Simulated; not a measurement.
## G0W0 on several functionals: Sr2Ta2O7 (Cmcm)

One-shot GW is not self-consistent; how far does the start matter for Sr2Ta2O7 (Cmcm)?

Calculated with an electronic-structure code; G0W0 on several functionals, plane waves, PAW.

Report form: the programs' logs are mostly left out.

In doubt: masses and optical values from hybrid runs of this build are listed as unsure (steps 3, 4), which bears on the screening that GW takes from such a start.

### 1. Set-up

The structure is orthorhombic, space group Cmcm (No. 63). Conventional cell: a = 3.961 Å, b = 27.373 Å, c = 5.711 Å, α = 90.00°, β = 90.00°, γ = 90.00°. Sr has 6 O at 2.49 to 2.58 Å nearest. Nearest to Sr lie 12 O at 2.62 to 2.86 Å. Nearest to Ta lie 6 O at 1.87 to 2.15 Å. Nearest to Ta lie 6 O at 1.91 to 2.07 Å. O has 2 Ta at 2.07 Å and 4 Sr at 2.84 Å nearest. Nearest to O lie 2 Ta at 1.99 Å and 3 Sr at 2.73 to 2.86 Å. Farther neighbours and most contacts between anions are not listed.

The cell and positions are those that the Materials Project relaxed with its own functionals (PBE, PBE+U or r2SCAN), kept fixed. Spin-orbit coupling is left out unless a step names it. The default PAW set here is soft_2. Its files were made with PBE.

### 2. G0W0 on LDA

G0W0 replaces the xc potential by the self-energy, built once from these orbitals. Only a window of levels is corrected, while the sums run over the empty bands that the input names.

This step: G0W0 on LDA, plane waves, PAW.

input.yaml reads:

```yaml
crystal:
  lattice:
    - [1.98040119, -13.6865885, 0.0]
    - [1.98040119, 13.6865885, 0.0]
    - [0.0, 0.0, 5.7114251]
  atoms:
    - { symbol: Sr, position: [0.28630084, 0.71369916, 0.75] }
    - { symbol: Sr, position: [0.71369916, 0.28630084, 0.25] }
    - { symbol: Sr, position: [0.44684556, 0.55315444, 0.25] }
    - { symbol: Sr, position: [0.55315444, 0.44684556, 0.75] }
    - { symbol: Ta, position: [0.84052799, 0.15947201, 0.25] }
    - { symbol: Ta, position: [0.15947201, 0.84052799, 0.75] }
    - { symbol: Ta, position: [0.94508996, 0.05491004, 0.75] }
    - { symbol: Ta, position: [0.05491004, 0.94508996, 0.25] }
    - { symbol: O, position: [0.0, 0.0, 0.0] }
    - { symbol: O, position: [0.0, 0.0, 0.5] }
    - { symbol: O, position: [0.54672489, 0.45327511, 0.25] }
    - { symbol: O, position: [0.45327511, 0.54672489, 0.75] }
    - { symbol: O, position: [0.90089705, 0.09910295, 0.0081092] }
    - { symbol: O, position: [0.09910295, 0.90089705, 0.9918908] }
    - { symbol: O, position: [0.09910295, 0.90089705, 0.5081092] }
    - { symbol: O, position: [0.90089705, 0.09910295, 0.4918908] }
    - { symbol: O, position: [0.79384552, 0.20615448, 0.48829209] }
    - { symbol: O, position: [0.20615448, 0.79384552, 0.51170791] }
    - { symbol: O, position: [0.20615448, 0.79384552, 0.98829209] }
    - { symbol: O, position: [0.79384552, 0.20615448, 0.01170791] }
    - { symbol: O, position: [0.35098329, 0.64901671, 0.25] }
    - { symbol: O, position: [0.64901671, 0.35098329, 0.75] }
kpoints:
  mp_grid: { grid: [4, 4, 2] }
hamiltonian:
  xc: lda
scf:
  occupations: { method: fixed }
gw:
  n_empty_bands: 429
  ecut_chi: 72
  qp_bands: [v4, c4]
  qp_kpoints: band_edges
  screening: { model: contour_deformation }
```

Launch:

```console
dft run input.yaml --threads 24 --pin off --max-ram 82944MiB --backend cuda --events-out ev --progress --plain --runs-dir out --devices 1 --max-vram 78GiB
```

The job ended after 29 s (1 × NVIDIA GB200 (shared by 2 runs) with 24 threads of Arm Neoverse V2, shared host; peak memory 2.8 GiB).

This step gave:

```yaml
bands_summed: 517
rpa_eps_infinity_on_this_mesh_eigenvalues: 4.158, 4.501, 4.749
plane_waves_in_the_screening_matrix: 427
q_points_in_the_mesh: 32
g0w0_gap_on_the_mesh: 4.592 eV
k_of_the_valence_top: 0, 0, 0
k_of_the_conduction_bottom: 0, 0, 0
starting_gap_on_the_mesh: 2.893 eV
z_at_the_valence_top: 0.7503
z_at_the_conduction_bottom: 0.8058
least_direct_g0w0_gap_on_the_computed_points: 4.592 eV
```

The gap on the mesh goes from 2.89 eV to 4.59 eV, a correction of +1.70 eV. Between the two edge states, bare exchange in place of the xc potential would open the gap by 10.47 eV, and correlation takes back 8.78 eV.

### 3. G0W0 on HSE06

One-shot GW remembers its start. Another functional's orbitals and levels show by how much.

This step: G0W0 on HSE06, plane waves, PAW.

input.yaml: that of step 2 with these lines changed.

```diff
@@ -31,3 +31,3 @@
 hamiltonian:
-  xc: lda
+  xc: hse06
 scf:
```

The job ended after 82 s (1 × NVIDIA GB200 (shared by 2 runs) with 24 threads; peak memory 4.4 GiB).

This step gave:

- bands summed: 517
- RPA ε∞ on this mesh (eigenvalues): 3.313, 3.503, 3.623
- plane waves in the screening matrix: 427
- q-points in the mesh: 32
- G0W0 gap on the mesh: 5.078 eV
- k of the valence top: 0, 0, 0
- k of the conduction bottom: 0, 0, 0
- starting gap on the mesh: 4.426 eV
- Z at the valence top: 0.7894
- Z at the conduction bottom: 0.8364
- least direct G0W0 gap on the computed points: 5.078 eV

Against the run with 4×4×2 mesh, 429 empty bands, screening to 72 eV on LDA, the gap moves by +0.49 eV, while the start moved by +1.53 eV.

### 4. G0W0 on PBE0

This step: G0W0 on PBE0, plane waves, PAW.

input.yaml: that of step 3 with these lines changed.

```diff
@@ -31,3 +31,3 @@
 hamiltonian:
-  xc: hse06
+  xc: pbe0
 scf:
```

Wall time 78 s (1 × NVIDIA GB200 (shared by 2 runs) with 24 threads); peak memory 4.4 GiB; 4.9 min of CPU time.

Numbers from this step:

| Property | Result |
| --- | --- |
| bands summed | 517 |
| RPA ε∞ on this mesh (eigenvalues) | 3.160, 3.321, 3.420 |
| plane waves in the screening matrix | 427 |
| G0W0 gap on the mesh | 5.296 eV |
| k of the valence top | 0, 0, 0 |
| k of the conduction bottom | 0, 0, 0 |
| starting gap on the mesh | 5.186 eV |
| least direct G0W0 gap on the computed points | 5.296 eV |

Against the run with 4×4×2 mesh, 429 empty bands, screening to 72 eV on HSE06, the gap moves by +0.22 eV, while the start moved by +0.76 eV.

### 5. Side by side

All on the 4×4×2 mesh with 429 empty bands and screening to 72 eV. Times are wall times on 1 × NVIDIA GB200 (shared by 2 runs) with 24 threads of Arm Neoverse V2, shared host, good to a factor of about two.

| start | starting gap (eV) | shift (eV) | G0W0 gap (eV) | RPA ε∞ (harmonic mean) | Z (valence, conduction) | time |
| --- | --- | --- | --- | --- | --- | --- |
| LDA | 2.89 | +1.70 | 4.59 | 4.46 | 0.75, 0.81 | 29 s |
| HSE06 | 4.43 | +0.65 | 5.08 | 3.48 | 0.79, 0.84 | 82 s |
| PBE0 | 5.19 | +0.11 | 5.30 | 3.30 | 0.80, 0.85 | 78 s |

How the two edges are built up, in eV (the quasiparticle level is the starting level plus Σx plus Σc less Vxc):

| run | edge | start | Σx | Σc | Vxc | Z | QP |
| --- | --- | --- | --- | --- | --- | --- | --- |
| LDA | valence top | 7.97 | -25.91 | 4.77 | -20.92 | 0.75 | 7.76 |
| LDA | conduction bottom | 10.87 | -13.31 | -4.00 | -18.80 | 0.81 | 12.35 |
| HSE06 | valence top | 7.28 | -26.04 | 4.37 | -21.96 | 0.79 | 7.58 |
| HSE06 | conduction bottom | 11.71 | -12.89 | -3.79 | -17.62 | 0.84 | 12.66 |
| PBE0 | valence top | 6.88 | -26.04 | 4.24 | -22.37 | 0.80 | 7.45 |
| PBE0 | conduction bottom | 12.07 | -12.85 | -3.68 | -17.21 | 0.85 | 12.75 |

For a hybrid start, Vxc holds its share of exact exchange.

### 6. What came out

| Quantity | Value |
| --- | --- |
| G0W0@LDA | 4.59 eV (start 2.89 eV) |
| G0W0@HSE06 | 5.08 eV (start 4.43 eV) |
| G0W0@PBE0 | 5.30 eV (start 5.19 eV) |
| known limits | not at the basis limit; no spin-orbit coupling; coarse k mesh |

The starting gaps span 2.29 eV and the G0W0 gaps 0.70 eV. Between LDA and PBE0, 0.70 eV of the 2.29 eV survives, 31 %. PBE0 screens less than LDA (ε∞ 3.30 against 4.46). Of the 0.70 eV by which its G0W0 gap is higher, the correlation part gives +0.86 eV, and exchange with the one-particle terms, which follow the orbitals, −0.15 eV. The smallest correction, +0.11 eV, is on PBE0, the start nearest to reproducing itself. Bands and cutoff are finite, so the gap is not at the basis limit. The miss can reach some tenths of an eV and take either sign; the mesh is an error of its own. The 4×4×2 mesh is coarse for this cell (its supercell is 11 Å along the shortest edge). The RPA ε∞ on it, from the LDA start, is 4.16, 4.50 and 4.75; such meshes misread the long-range screening, most where the gap is narrow. The program warns that the mesh is coarse for exact exchange, which bears on the hybrid start's gap. The many-body steps are scalar-relativistic: spin-orbit coupling is not in them.

[Paths, hosts, dates, memory and timing lines, banners, echoed tables and standing remarks are left out of the program output.]

[Logs are printed without paths, hosts, clocks, repeated set-up lines and the standing remarks that a program may print on its own settings, such as how far it seeks lower states.]

[Runs of the session that timed out or met a known fault of the program may be left out.]

[Cells called generated may have been cut or substituted from an entry of the Crystallography Open Database or the Materials Project.]

[Hosts, paths, dates, database ids (printed as entryN), source tags and the programs' standing remarks are cut or masked in the printed files.]
